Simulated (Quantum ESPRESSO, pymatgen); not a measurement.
**How much do settings move the PBE cell of CaF2 (fluorite)?**

The experiment: a structure determination of CaF2 (fluorite) (doi:10.1107/S1600576714003379, 2014; from the Crystallography Open Database) gives coordinates of symmetry Fm-3m and, in the standard setting, a = 5.4632 Å, at 298 K. The entry comes from a compilation or from a paper whose title names another subject. Of 3 other database entries left by a screen for date, conditions and known doubts (one for each paper, copies merged, outliers from papers on other subjects dropped), 3 agree within 0.3 % on the edges; their volumes differ by -0.1 to 0.0 %. The calculations give a static lattice, without the thermal and zero-point expansion that the measured cell holds, so a cell somewhat smaller than measured can be the better one. The base settings aren't converged: a higher cutoff moves the PBE volume by +0.6 %. Before PBE is judged against this, how far do numerical settings move its result?

Main program and level: Quantum ESPRESSO 7.5; plane-wave DFT, scalar-relativistic, without spin-orbit coupling; levels PBE, program as each step says.

## 1. The structure

It takes space group Fm-3m (No. 225, cubic). The conventional cell has a = 5.463 Å, b = 5.463 Å, c = 5.463 Å, α = 90.00°, β = 90.00°, γ = 90.00°. Nearest to Ca lie 8 F at 2.37 Å. Nearest to F lie 4 Ca at 2.37 Å. Farther neighbours and most contacts between anions are not listed.

## 2. PBE, the base run (Quantum ESPRESSO, GBRV 1.5 ultrasoft)

PBE is the base level; it sets the cell against which the other runs are read. The cutoff is 544 eV.

Contents of pw.in:

```
&control
  calculation = 'vc-relax'
  pseudo_dir = './'
  outdir = './tmp'
  disk_io = 'none'
  tstress = .true.
  tprnfor = .true.
  forc_conv_thr = 3.89e-04
  etot_conv_thr = 1.0e-4
  nstep = 60
/
&system
  ibrav = 0
  nat = 3
  ntyp = 2
  ecutwfc = 40
  ecutrho = 240
  occupations = 'smearing'
  smearing = 'fd'
  degauss = 0.00367
/
&electrons
  conv_thr = 1.5e-08
  mixing_beta = 0.4
  electron_maxstep = 120
/
&ions
/
&cell
  press_conv_thr = 0.15
/
ATOMIC_SPECIES
  Ca 40.078 ca_pbe_v1.uspp.F.UPF
  F 18.998 f_pbe_v1.4.uspp.F.UPF
CELL_PARAMETERS angstrom
  0.00000000 2.73160450 2.73160450
  2.73160450 0.00000000 2.73160450
  2.73160450 2.73160450 0.00000000
ATOMIC_POSITIONS crystal
  Ca 0.00000000 0.00000000 0.00000000
  F 0.25000000 0.25000000 0.25000000
  F 0.75000000 0.75000000 0.75000000
K_POINTS automatic
  8 8 8 0 0 0
```

Started as:

```sh
$ OMP_NUM_THREADS=1 mpirun -n 4 pw.x -nk 4 -in pw.in > pw.x.log
```

The log of the run:

```text
Program PWSCF v.7.5 starts

     This program is part of the open-source Quantum ESPRESSO suite
     for quantum simulation of materials; please cite
         "P. Giannozzi et al., J. Phys.:Condens. Matter 21 395502 (2009);
         "P. Giannozzi et al., J. Phys.:Condens. Matter 29 465901 (2017);
         "P. Giannozzi et al., J. Chem. Phys. 152 154105 (2020);
          URL
     in publications or presentations arising from this work. More details at

     Parallel version (MPI & OpenMP), running on       4 processor cores
     Number of MPI processes:                 4
     Threads/MPI process:                     1

     MPI processes distributed on     1 nodes
     188194 MiB available memory on the printing compute node when the environment starts

     Current dimensions of program PWSCF are:
     Max number of different atomic species (ntypx) = 10
     Max number of k-points (npk) =  40000
     Max angular momentum in pseudopotentials (lmaxx) =  4
     Message from routine setup:
     using ibrav=0 with symmetry is DISCOURAGED, use correct ibrav instead

     K-points division:     npool     =       4
     Subspace diagonalization in iterative solution of the eigenvalue problem:
     a serial algorithm will be used

     G-vector sticks info
     --------------------
     sticks:   dense  smooth     PW     G-vecs:    dense   smooth      PW
     Sum         871     583    187                17153     9377    1687

     Using Slab Decomposition

     bravais-lattice index     =            0
     lattice parameter (alat)  =       7.3001  a.u.
     unit-cell volume          =     275.0933 (a.u.)^3
     number of atoms/cell      =            3
     number of atomic types    =            2
     number of electrons       =        24.00
     number of Kohn-Sham states=           16
     kinetic-energy cutoff     =      40.0000  Ry
     charge density cutoff     =     240.0000  Ry
     scf convergence threshold =      1.5E-08
     mixing beta               =       0.4000
     number of iterations used =            8  plain     mixing
     energy convergence thresh.=      1.0E-04
     force convergence thresh. =      3.9E-04
     press convergence thresh. =      1.5E-01
     Exchange-correlation=  SLA  PW   PBX  PBC
                           (   1   4   3   4   0   0   0)
     nstep                     =           60

     celldm(1)=   7.300148  celldm(2)=   0.000000  celldm(3)=   0.000000
     celldm(4)=   0.000000  celldm(5)=   0.000000  celldm(6)=   0.000000

     crystal axes: (cart. coord. in units of alat)
               a(1) = (   0.000000   0.707107   0.707107 )
               a(2) = (   0.707107   0.000000   0.707107 )
               a(3) = (   0.707107   0.707107   0.000000 )

     reciprocal axes: (cart. coord. in units 2 pi/alat)
               b(1) = ( -0.707107  0.707107  0.707107 )
               b(2) = (  0.707107 -0.707107  0.707107 )
               b(3) = (  0.707107  0.707107 -0.707107 )

     PseudoPot. # 1 for Ca read from file:
     ./ca_pbe_v1.uspp.F.UPF
     Pseudo is Ultrasoft + core correction, Zval = 10.0
     Generated by new atomic code, or converted to UPF format
     Using radial grid of  845 points,  6 beta functions with:
                l(1) =   0
                l(2) =   0
                l(3) =   1
                l(4) =   1
                l(5) =   2
                l(6) =   2
     Q(r) pseudized with  8 coefficients,  rinner =    1.500   1.500   1.500
                                                       1.500   1.500

     PseudoPot. # 2 for F  read from file:
     ./f_pbe_v1.4.uspp.F.UPF
     Pseudo is Ultrasoft, Zval =  7.0
     Generated by new atomic code, or converted to UPF format
     Using radial grid of  799 points,  4 beta functions with:
                l(1) =   0
                l(2) =   0
                l(3) =   1
                l(4) =   1
     Q(r) pseudized with  8 coefficients,  rinner =    0.950   0.950   0.950

     atomic species   valence    mass     pseudopotential
     Ca               10.00    40.07800     Ca( 1.00)
     F                 7.00    18.99800     F ( 1.00)

     48 Sym. Ops., with inversion, found

   Cartesian axes

     site n.     atom                  positions (alat units)
         1        Ca     tau(   1) = (   0.0000000   0.0000000   0.0000000  )
         2        F      tau(   2) = (   0.3535534   0.3535534   0.3535534  )
         3        F      tau(   3) = (   1.0606602   1.0606602   1.0606602  )

     number of k points=    29  Fermi-Dirac smearing, width (Ry)=  0.0037
     [... k-point list left out ...]

     Dense  grid:    17153 G-vectors     FFT dimensions: (  36,  36,  36)

     Smooth grid:     9377 G-vectors     FFT dimensions: (  30,  30,  30)

     Estimated max dynamical RAM per process >      32.22 MB

     Estimated total dynamical RAM >     116.31 MB

     Initial potential from superposition of free atoms

     starting charge      23.9945, renormalised to      24.0000
     Starting wfcs are   18 randomized atomic wfcs

     total cpu time spent up to now is        1.0 secs

     per-process dynamical memory:    23.3 Mb

     Self-consistent Calculation

     iteration #  1     ecut=    40.00 Ry     beta= 0.40
     Davidson diagonalization with overlap
[...]
number of electrons       =        24.00
     number of Kohn-Sham states=           16
     kinetic-energy cutoff     =      40.0000  Ry
     charge density cutoff     =     240.0000  Ry
     scf convergence threshold =      1.5E-10
     mixing beta               =       0.4000
     number of iterations used =            8  plain     mixing
     press convergence thresh. =      1.5E-01
     Exchange-correlation=  SLA  PW   PBX  PBC
                           (   1   4   3   4   0   0   0)

     celldm(1)=   7.300148  celldm(2)=   0.000000  celldm(3)=   0.000000
     celldm(4)=   0.000000  celldm(5)=   0.000000  celldm(6)=   0.000000

     crystal axes: (cart. coord. in units of alat)
               a(1) = (  -0.000000   0.711670   0.711670 )
               a(2) = (   0.711670  -0.000000   0.711670 )
               a(3) = (   0.711670   0.711670  -0.000000 )

     reciprocal axes: (cart. coord. in units 2 pi/alat)
               b(1) = ( -0.702573  0.702573  0.702573 )
               b(2) = (  0.702573 -0.702573  0.702573 )
               b(3) = (  0.702573  0.702573 -0.702573 )

     PseudoPot. # 1 for Ca read from file:
     ./ca_pbe_v1.uspp.F.UPF
     Pseudo is Ultrasoft + core correction, Zval = 10.0
     Generated by new atomic code, or converted to UPF format
     Using radial grid of  845 points,  6 beta functions with:
[...]
l(6) =   2
     Q(r) pseudized with  8 coefficients,  rinner =    1.500   1.500   1.500
                                                       1.500   1.500

     PseudoPot. # 2 for F  read from file:
     ./f_pbe_v1.4.uspp.F.UPF
     Pseudo is Ultrasoft, Zval =  7.0
     Generated by new atomic code, or converted to UPF format
     Using radial grid of  799 points,  4 beta functions with:
                l(1) =   0
                l(2) =   0
                l(3) =   1
                l(4) =   1
     Q(r) pseudized with  8 coefficients,  rinner =    0.950   0.950   0.950

     atomic species   valence    mass     pseudopotential
     Ca               10.00    40.07800     Ca( 1.00)
     F                 7.00    18.99800     F ( 1.00)

     48 Sym. Ops., with inversion, found

   Cartesian axes

     site n.     atom                  positions (alat units)
         1        Ca     tau(   1) = (   0.0000000  -0.0000000  -0.0000000  )
         2        F      tau(   2) = (   0.3558349   0.3558349   0.3558349  )
         3        F      tau(   3) = (   1.0675046   1.0675046   1.0675046  )

     number of k points=    29  Fermi-Dirac smearing, width (Ry)=  0.0037
     [... k-point list left out ...]

     Dense  grid:    17573 G-vectors     FFT dimensions: (  40,  40,  40)

     Smooth grid:     9577 G-vectors     FFT dimensions: (  30,  30,  30)

     Estimated max dynamical RAM per process >      34.24 MB

     Estimated total dynamical RAM >     124.10 MB

     Initial potential from superposition of free atoms

     starting charge      23.9945, renormalised to      24.0000
     Starting wfcs are   18 randomized atomic wfcs

[...]
per-process dynamical memory:    37.3 Mb

     Self-consistent Calculation

[...]
total energy              =    -172.70929507 Ry
[...]
iteration #  7     ecut=    40.00 Ry     beta= 0.40
     Davidson diagonalization with overlap
     ethr =  2.96E-07,  avg # of iterations =  2.0

     total cpu time spent up to now is        9.4 secs

     total energy              =    -172.70930506 Ry
     estimated scf accuracy    <       0.00000110 Ry

     iteration #  8     ecut=    40.00 Ry     beta= 0.40
     Davidson diagonalization with overlap
     ethr =  4.59E-09,  avg # of iterations =  3.7

     total cpu time spent up to now is        9.6 secs

     total energy              =    -172.70930543 Ry
     estimated scf accuracy    <          1.3E-09 Ry

     iteration #  9     ecut=    40.00 Ry     beta= 0.40
     Davidson diagonalization with overlap
     ethr =  5.54E-12,  avg # of iterations =  5.0

     total cpu time spent up to now is        9.9 secs

     total energy              =    -172.70930541 Ry
     estimated scf accuracy    <       0.00000013 Ry

     iteration # 10     ecut=    40.00 Ry     beta= 0.40
     Davidson diagonalization with overlap
     ethr =  5.54E-12,  avg # of iterations =  5.0

     total cpu time spent up to now is       10.2 secs

     total energy              =    -172.70930542 Ry
     estimated scf accuracy    <          6.7E-09 Ry

     iteration # 11     ecut=    40.00 Ry     beta= 0.40
     Davidson diagonalization with overlap
     ethr =  5.54E-12,  avg # of iterations =  3.0

     total cpu time spent up to now is       10.4 secs

     End of self-consistent calculation
     [... eigenvalues left out ...]
     the Fermi energy is     8.7178 ev

!    total energy              =    -172.70930543 Ry
     estimated scf accuracy    <          6.9E-12 Ry
     smearing contrib. (-TS)   =      -0.00000000 Ry
     internal energy E=F+TS    =    -172.70930543 Ry

     The total energy is F=E-TS. E is the sum of the following terms:
     one-electron contribution =     -69.52345694 Ry
     hartree contribution      =      46.91549238 Ry
     xc contribution           =     -30.84548870 Ry
     ewald contribution        =    -119.25585217 Ry

     convergence has been achieved in  11 iterations

     Forces acting on atoms (cartesian axes, Ry/au):

     atom    1 type  1   force =    -0.00000000   -0.00000000    0.00000000
     atom    2 type  2   force =     0.00000000   -0.00000000   -0.00000000
     atom    3 type  2   force =    -0.00000000    0.00000000    0.00000000

     Total force =     0.000000     Total SCF correction =     0.000000

     Computing stress (Cartesian axis) and pressure

          total   stress  (Ry/bohr**3)                   (kbar)     P=        1.06
   0.00000719   0.00000000  -0.00000000            1.06        0.00       -0.00
   0.00000000   0.00000719  -0.00000000            0.00        1.06       -0.00
   0.00000000  -0.00000000   0.00000719            0.00       -0.00        1.06

     Message from routine punch:
     Nothing written, as per user request (disk_io='none')

     [... timings left out ...]
=------------------------------------------------------------------------------=
   JOB DONE.
=------------------------------------------------------------------------------=
```

Elapsed: 12 s, on 4 MPI ranks of Intel Xeon Platinum 8488C (Sapphire Rapids), shared host; peak memory 0.32 GiB.

Step by step:

| step | energy less that of the first step (eV) | largest force (eV/Å) | volume (Å³) |
| --- | --- | --- | --- |
| 1 | 0.0000 | 0.0000 | 40.76 |
| 2 | -0.0029 | 0.0000 | 41.12 |
| 3 | -0.0042 | 0.0000 | 41.52 |
| 4 | -0.0042 | 0.0000 | 41.56 |
| 5 | -0.0064 | 0.0000 | 41.56 |

| conventional cell, symmetrised | before | after | change |
| --- | --- | --- | --- |
| a (Å) | 5.463 | 5.498 | +0.6 % |
| b (Å) | 5.463 | 5.498 | +0.6 % |
| c (Å) | 5.463 | 5.498 | +0.6 % |
| volume (Å³/atom) | 13.59 | 13.85 | +1.9 % |

The relaxed structure:

```
CELL_PARAMETERS angstrom
0.00000 2.74923 2.74923
2.74923 0.00000 2.74923
2.74923 2.74923 0.00000
ATOMIC_POSITIONS crystal
Ca 0.00000 0.00000 0.00000
F 0.25000 0.25000 0.25000
F 0.75000 0.75000 0.75000
```

Quantum ESPRESSO ends a cell relaxation with one calculation on a basis chosen anew, whose energy isn't comparable with those of the walk. The program keeps the symmetry of the start, so no distortion to lower symmetry was tested.

Conventional cell: a = 5.4985 Å (+0.65 %); volume 13.853 Å³ an atom.

PBE: volume error +1.9 %.

## 3. PBE, cutoff 735 eV

This run takes the base input with another plane-wave cutoff, for wavefunctions and density alike. Stress converges more slowly with the basis than energy does, so cells feel a low cutoff first.

Changes to pw.in since step 2:

```diff
@@ -15,4 +15,4 @@
   ntyp = 2
-  ecutwfc = 40
-  ecutrho = 240
+  ecutwfc = 54
+  ecutrho = 324
   occupations = 'smearing'
```

The log of the run:

```text
[banner, memory and clock lines left out]
Program PWSCF v.7.5 starts

          URL

     Message from routine setup:
     using ibrav=0 with symmetry is DISCOURAGED, use correct ibrav instead

     G-vector sticks info

     bravais-lattice index     =            0
     lattice parameter (alat)  =       7.3001  a.u.
     unit-cell volume          =     275.0933 (a.u.)^3
     number of atoms/cell      =            3
[...]
Total force =     0.000000     Total SCF correction =     0.000000

     Computing stress (Cartesian axis) and pressure

          total   stress  (Ry/bohr**3)                   (kbar)     P=       -0.01
[...]
-0.00000000  -0.00000006  -0.00000000           -0.00       -0.01       -0.00
  -0.00000000  -0.00000000  -0.00000006           -0.00       -0.00       -0.01

     Message from routine punch:
     Nothing written, as per user request (disk_io='none')

     [... timings left out ...]
[key lines of the parts left out:]
!    total energy              =    -172.70993250 Ry
the Fermi energy is     8.6198 ev
convergence has been achieved in  11 iterations
```

It took 17 s on 4 MPI ranks; peak memory 0.38 GiB; 69 s of CPU time.

Conventional cell: a = 5.5091 Å (+0.84 %); volume 13.934 Å³ an atom.

PBE, cutoff 735 eV: volume error +2.5 %, against +1.9 % for PBE; the edges move by 0.19 % at most.

## 4. PBE, k-mesh 6×6×6

This run takes the base input with another k-mesh, to see whether the cell has converged in Brillouin-zone sampling.

Changes to pw.in since step 3:

```diff
@@ -15,4 +15,4 @@
   ntyp = 2
-  ecutwfc = 54
-  ecutrho = 324
+  ecutwfc = 40
+  ecutrho = 240
   occupations = 'smearing'
@@ -43,2 +43,2 @@
 K_POINTS automatic
-  8 8 8 0 0 0
+  6 6 6 0 0 0
```

The log of the run:

```text
[banner, memory and clock lines left out]
Program PWSCF v.7.5 starts

          URL

     Message from routine setup:
     using ibrav=0 with symmetry is DISCOURAGED, use correct ibrav instead

     G-vector sticks info

     bravais-lattice index     =            0
     lattice parameter (alat)  =       7.3001  a.u.
     unit-cell volume          =     275.0933 (a.u.)^3
     number of atoms/cell      =            3
[...]
Total force =     0.000000     Total SCF correction =     0.000000

     Computing stress (Cartesian axis) and pressure

          total   stress  (Ry/bohr**3)                   (kbar)     P=        1.03
[...]
0.00000000   0.00000698   0.00000000            0.00        1.03        0.00
   0.00000000   0.00000000   0.00000698            0.00        0.00        1.03

     Message from routine punch:
     Nothing written, as per user request (disk_io='none')

     [... timings left out ...]
[key lines of the parts left out:]
!    total energy              =    -172.70929218 Ry
the Fermi energy is     8.7187 ev
convergence has been achieved in  11 iterations
```

Wall time 7.6 s (4 MPI ranks); peak memory 0.31 GiB.

Conventional cell: a = 5.4984 Å (+0.64 %); volume 13.852 Å³ an atom.

PBE, k-mesh 6×6×6: volume error +1.9 %, against +1.9 % for PBE; the edges move by 0.00 % at most.

(Part 1 of 2 ends here.)

[Logs are printed without paths, hosts, clocks, repeated set-up lines and the standing remarks that a program may print on its own settings, such as how far it seeks lower states.]

[Hosts, paths, dates, database ids (printed as entryN), source tags and the programs' standing remarks are cut or masked in the printed files.]

[Quantum ESPRESSO's closing line is left out.]
